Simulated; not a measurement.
# Charge state 0 of V_N in AlN (P6_3mc), part 2 of 2

One charge state (0) of a vacancy in AlN (P6_3mc), run in a cell of 72 host atoms with 1 N taken out.

Plane-wave PAW DFT, r2SCAN; relaxation and single points of a defect supercell.

So far: Set-up; Geometry, r2SCAN.

### 2. Geometry, r2SCAN (continued)

Level of this step: plane-wave PAW DFT, r2SCAN; relaxation of all atoms of a defect supercell; PAW set soft_1.

The steps of the relaxation:

```
step  energy less that of the first step (eV)  largest force component (eV/Å)
   1                                   0.0000                          1.7250
   2                                  -1.4838                          0.9206
   3                                  -1.8010                          1.4740
   4                                  -2.0508                          0.1895
   5                                  -2.0628                          0.0672
   6                                  -1.9842                          0.3603
   7                                  -2.0654                          0.0129
```

Relaxation step 6 was tried and not accepted.

The atoms that moved most (Å, from the sites as typed, ahead of the random displacement, the mean shift of all atoms taken out):

```
atom      dx      dy      dz  length
Al57  -0.069   0.072   0.046   0.109
Al34   0.093   0.043   0.022   0.105
Al33  -0.018  -0.096   0.012   0.098
Al26  -0.019   0.010  -0.091   0.093
 N28   0.002  -0.067  -0.054   0.087
 N32   0.001   0.031  -0.063   0.071
 N58  -0.052   0.025   0.019   0.061
 N59  -0.031  -0.027   0.035   0.054
```

The largest force component ends at 0.0129 eV/Å, within the tolerance of 0.02 eV/Å. The energy fell by 2.07 eV, counted from the randomly displaced start.

Neighbours of the ideal centre at the end:

```
atom  distance (Å)
Al34         1.846
Al26         1.852
Al57         1.879
Al33         1.888
 N32         3.000
 N59         3.012
 N35         3.038
 N58         3.049
Al36         3.068
 N11         3.070
 N39         3.094
 N27         3.102
```

### 3. Single point on the relaxed structure

Defect states can disperse in a cell of this size, so the energy is taken again at a 2×2×2 shifted mesh, on the relaxed structure. This run also reports how far each state near the gap is spread, and the spin density at the nuclei.

The sampling is now a 2×2×2 shifted mesh.

File q0_M1.point/input.yaml:

```yaml
crystal:
  checkpoint: "../q0_M1.relax.run"
  host: checkpoint
basis:
  ecutwfc: 500
  xc_grid: 2
hamiltonian:
  xc: r2scan
  pseudopotentials: { kind: paw, paw: { folder: soft_1 } }
kpoints:
  mp_grid: { grid: [2, 2, 2], shift: [0.5, 0.5, 0.5] }
magnetization:
  spin_polarized: true
  initial_magnetization: 1
  spin_locking: { lock_magnetization: hard }
scf:
  occupations: { method: fermi_dirac, width: 0.01 }
  max_iter: 60
output:
  forces: true
  eigenvalues: true
  charged_corrections:
    epsilon: [4.49, 4.49, 4.72]
    static_epsilon: [8.15, 8.15, 9.65]
    defect_position: [0.555556, 0.444444, 0.440398]
  eigenstates: { localisation: true }
  populations: true
  efg: {}
checkpoint:
  read: "../q0_M1.relax.run"
  write: "../q0_M1.point.run"
  compress: false
  write_wavefunctions: false
  write_every: 100000
```

Run with:

```bash
> dft run input.yaml --threads 4 --pin off --max-ram 7536MiB --backend cpu --events-out ev --progress --plain --runs-dir out
```

Numbers of over 12 decimals in the logs are rounded to 6 here.

The log of the run:

```text
[...]
crystal.checkpoint: the structure is that of <dir>, a `relax` run, at its step 7: its result, under r2scan at a charge of 0 e; 71 atoms read, 0 with a starting moment; crystal.structure_sha256 for this input is
[...]
Crystal: 71 atoms, lattice volume = 748.907 Å³
Basis set: ecut = 500 eV, 18913 PW (Γ), exchange–correlation on 144×144×150 points (8 copies of the dense FFT grid, shifted against one another)
Bands: 213, of which v1, the nominal top of the filled ones, is band 142 counted from 1 (141 counted from 0)
Symmetry: 1 space group operations
[...]
k-points: 4 of 8 (time reversal used)
[...]
Stability of the state it starts from, as read at its close in the collinear treatment: not read, because the mixer in use, unlike msr1, does not test its closes by its own steps (another_mixer); its run was given moments
Starting moments: Σ|m| = 1 μB on 71 of 71 sites; this step starts from the density that it was given
[...]
SCF iter  11: F=-33034.175935 eV  HF=-33034.175935 eV  |F-HF|=3.27e-10  |Δ(HF+E_count)|=  5.53e-10  Δρ=4.67e-7 (↑4.64e-7 ↓4.67e-7)  dr2=4.53e-9  dr2_τ=3.96e-11  dr2_m=1.29e-10  M=1.000 μB ∫|m|=1.191 μB  ethr=5.84e-12  ⟨swp⟩=3.0  Hψ=3090  notcnv=0
SCF 1 converged in 11 iterations: F = -33034.175935 eV  dr2 = 4.53e-9
[...]
this state was not tested for a lower state beside it, because the mixer in use, unlike msr1, does not test its closes by its own steps (another_mixer; see scf.mixing.algorithm and scf.lower_state_search)
SCF converged after 11 iterations
Magnetization: 1.0000 μB (142.0000 up, 141.0000 down)
Absolute magnetization: 1.1995 μB (∫|ρ↑−ρ↓|, with the PAW one-centre terms)
[...]
Per-site moments (μB) at R_I (Å): [(-0.000468, 0.777323), (-3.711624777383843e-5, 0.777724), (0.021746, 0.773128), [... 68 left out ...]
Free energy (F): -33034.175935 eV
[...]
Internal energy: -33034.175935 eV  (E = F + TS)
E sigma→0 (E₀):  -33034.175935 eV
Fermi energy:    10.803033 (↑ 10.813608, ↓ 9.337652) eV
[...]
--- Forces (eV/Å), atoms counted from 1 ---
  atom   1  Al     0.04588113    -0.00483774    -0.10913491
  atom   2  Al    -0.07102573     0.04367818     0.00539109
  [... 8 atoms left out ...]
  atom  11  N      0.05443374    -0.04551208     0.00752824
  [... 14 atoms left out ...]
  atom  26  Al     0.09164554     0.03129398     0.00022556
  [... 5 atoms left out ...]
  atom  32  N     -0.03678150     0.00146969     0.00510178
  atom  33  Al     0.10283169    -0.05841809    -0.07244366
  atom  34  Al    -0.02868949     0.04340486     0.08959677
  atom  35  N     -0.04388386     0.02634482     0.03117349
  atom  36  Al     0.00602000     0.00886745    -0.06465473
  [... 20 atoms left out ...]
  atom  57  Al    -0.02762625    -0.06676535     0.06302073
  atom  58  N      0.03648852    -0.01047858     0.03853635
  atom  59  N     -0.01803211     0.06062993    -0.00900884
  [... 12 atoms left out ...]
  max |Σ_I F_I| component: 1.01e-2 eV/Å
--- PAW observables at the nuclei: V_zz in 10²¹ V/m², potentials from the cell's mean, atoms counted from 1 ---
  [... 20 lines on atoms farther from the defect left out ...]
  atom  11  N  V_zz =    +1.273250   η = 0.2064   by run symmetry: allowed
            electrostatic potential = -516.391663 V   contact ρ = 1411.206803 e/Å³   contact ρ_s (e/Å³): all electrons +0.002905, valence +0.002085
  [... 28 lines on atoms farther from the defect left out ...]
  atom  26  Al V_zz =    +2.114528   η = 0.6357   by run symmetry: allowed
[...]
atom  32  N  V_zz =    +1.115811   η = 0.1466   by run symmetry: allowed
[...]
atom  33  Al V_zz =    +2.605318   η = 0.5272   by run symmetry: allowed
[...]
atom  34  Al V_zz =    +2.273918   η = 0.1996   by run symmetry: allowed
[...]
atom  35  N  V_zz =    +0.943477   η = 0.3938   by run symmetry: allowed
[...]
atom  36  Al V_zz =    +0.589812   η = 0.7759   by run symmetry: allowed
[...]
atom  57  Al V_zz =    +2.371866   η = 0.2540   by run symmetry: allowed
[...]
atom  58  N  V_zz =    +1.268715   η = 0.3120   by run symmetry: allowed
[...]
atom  59  N  V_zz =    +1.019237   η = 0.4042   by run symmetry: allowed
[...]
--- Band table (eV; the first three rows and the last of 8) ---
[...]
[... further k-points left out ...]
--- Löwdin populations: 71 sites ---
  site symbol       q [e]    m [muB]
     0     Al      1.8644    -0.0016
     1     Al      1.8687     0.0009
  [... 8 atoms left out ...]
    10      N      6.0491     0.0014
  [... 14 atoms left out ...]
    25     Al      2.1336     0.1369
  [... 5 atoms left out ...]
    31      N      6.0471    -0.0042
    32     Al      2.1345     0.1703
    33     Al      2.1451     0.1463
    34      N      6.0534     0.0030
    35     Al      1.8865     0.0066
  [... 20 atoms left out ...]
    56     Al      2.1439     0.1859
    57      N      6.0483    -0.0026
    58      N      6.0505    -0.0002
  [... 12 atoms left out ...]
  spilling = 0.008571 (of n_electrons = 283.000000)
```

Run time: 4 min. Hardware: 4 threads of Intel Xeon Platinum 8259CL at 2.50GHz (Skylake/Cascade Lake), shared host; peak memory 4.5 GiB; 15 min of CPU time.

Reading the cycles: dr2 is the Hartree energy of the density residual (eV), the measure of convergence; HF is the Harris–Foulkes estimate of the energy, which meets the free energy F at convergence.

Under r2SCAN at a 2×2×2 shifted mesh the largest force component on this structure is 0.11 eV/Å, so it isn't at rest in these settings.

States next to the filling edge at the first k-point, on the run's own zero (eigenstates.tsv). The participation number counts the atoms that a state is spread over, of 71; bands count from 0.

```
spin  band  energy (eV)  occupation  participation  largest share on  share
down   135        6.234        1.00           43.0               N31   0.04
down   136        6.384        1.00           35.7               N38   0.08
down   137        6.400        1.00           42.9               N63   0.04
down   138        6.473        1.00           37.5               N47   0.04
down   139        6.560        1.00           41.6               N54   0.04
down   140        7.300        1.00           12.7              Al34   0.14
down   141       11.382        0.00           11.5              Al26   0.17
down   142       11.503        0.00           13.2              Al33   0.17
down   143       11.629        0.00           11.5              Al34   0.20
down   144       12.807        0.00           67.7              Al40   0.02
down   145       12.831        0.00           67.0              Al30   0.02
  up   136        6.368        1.00           35.7               N38   0.08
  up   137        6.391        1.00           42.6               N23   0.04
  up   138        6.466        1.00           37.4               N47   0.04
  up   139        6.549        1.00           41.0               N54   0.04
  up   140        7.040        1.00           15.1              Al34   0.12
  up   141       10.038        1.00           10.5              Al57   0.17
  up   142       11.406        0.00           13.0              Al34   0.14
  up   143       11.502        0.00           12.9              Al26   0.14
  up   144       12.713        0.00           54.3              Al34   0.04
  up   145       12.815        0.00           66.6              Al45   0.02
  up   146       12.959        0.00           60.7              Al57   0.03
```

Under r2SCAN at the first k-point of a 2×2×2 shifted mesh, the highest filled state is spin up, spread over 10 of 71 atoms, and the lowest empty one, 1.34 eV above it, is spin down, spread over 11 of 71 atoms.

Löwdin populations of the atoms near the centre, and their excess over far atoms of the same element, which can also hold differences between inequivalent host sites (the log counts sites from 0):

```
atom  distance from the centre (Å)  electrons  excess
Al34                          1.85      2.145   0.279
Al26                          1.85      2.134   0.268
Al57                          1.88      2.144   0.278
Al33                          1.89      2.135   0.269
 N32                          3.00      6.047  -0.020
 N59                          3.01      6.051  -0.017
 N35                          3.04      6.053  -0.014
 N58                          3.05      6.048  -0.019
```

The largest moments in the atoms' spheres: N28 0.05, N66 0.03, N63 0.03, N42 0.03, Al57 0.03, N39 0.02 μB.

Contact couplings A = (2/3) μ0 ge μB gN μN ρs / (2S h), for each element's most abundant magnetic isotope:

```
atom  isotope  distance from the centre (Å)  contact spin density (e/Å³)  A (MHz)
Al57     27Al                          1.88                         1.29    223.2
Al33     27Al                          1.89                         1.16    200.9
Al26     27Al                          1.85                         1.13    195.8
Al34     27Al                          1.85                        0.750    129.6
Al18     27Al                          4.78                        0.183     31.6
 N28      14N                          3.15                        0.580     27.8
Al30     27Al                          4.78                        0.140     24.2
Al41     27Al                          4.78                        0.139     24.1
 N66      14N                          3.15                        0.381     18.3
 N63      14N                          3.12                        0.364     17.4
```

From the caveats of place-levels on the r2SCAN run of this state at a 2×2×2 shifted mesh, each cut to its opening words:

- charge 0 (1 μB): its displacements don't fall off away from the defect: farther atoms stand 0.015 Å off the host's places
- charge 0 (1 μB): flagged: stability check not made

### 4. What came out

| Property | Result |
| --- | --- |
| charge | 0 |
| total moment | 1.00 μB, locked in the input |
| energy gained in the first finished relaxation of this state as set up | 2.07 eV, from the randomly displaced start |
| largest displacement from the ideal sites | 0.11 Å |
| atoms nearest to the centre | Al 1.85, Al 1.85, Al 1.88, Al 1.89, N 3.00, N 3.01, N 3.04, N 3.05, Al 3.07, N 3.07 Å |
| highest filled state at the first k-point | spin up, spread over 10 of 71 atoms |
| lowest empty state at the first k-point | 1.34 eV above it, spin down, spread over 11 of 71 atoms |
| largest contact hyperfine coupling | 223 MHz (27Al, Al57) |

In words: At charge 0 the cell relaxes by 2.07 eV from its start (a figure that depends in part on that start) in its first finished relaxation; after the last one (r2SCAN) atoms stand up to 0.11 Å from the ideal sites; at the first k-point the highest filled state is spread over 10 of 71 atoms and the lowest empty one lies 1.34 eV above it. place-levels (r2SCAN) holds charge 0 at 1 μB, and puts (+1/0) at 3.62 eV and (0/−1) at 4.19 eV above the valence top, with a gap of 4.88 eV. The energy fell by 2.065 eV from the randomly displaced start; against the sites as typed, Al57 ends farthest off, by 0.11 Å, once the mean shift is taken out. Limits: r2SCAN makes the gap too small and tends to spread out bound carriers; force components of up to 0.11 eV/Å remain in a run at the final settings.

[Logs are printed without paths, hosts, clocks, repeated set-up lines and the standing remarks that a program may print on its own settings, such as how far it seeks lower states.]

[Hosts, paths, dates, database ids (printed as entryN), source tags and the programs' standing remarks are cut or masked in the printed files.]

[A defect's name tells the site on which it was built; relaxed atoms can leave that site.]

[For some hosts the program warned that the k-mesh of the response run may be too coarse for force constants and the static dielectric constant; such warnings are not shown here.]
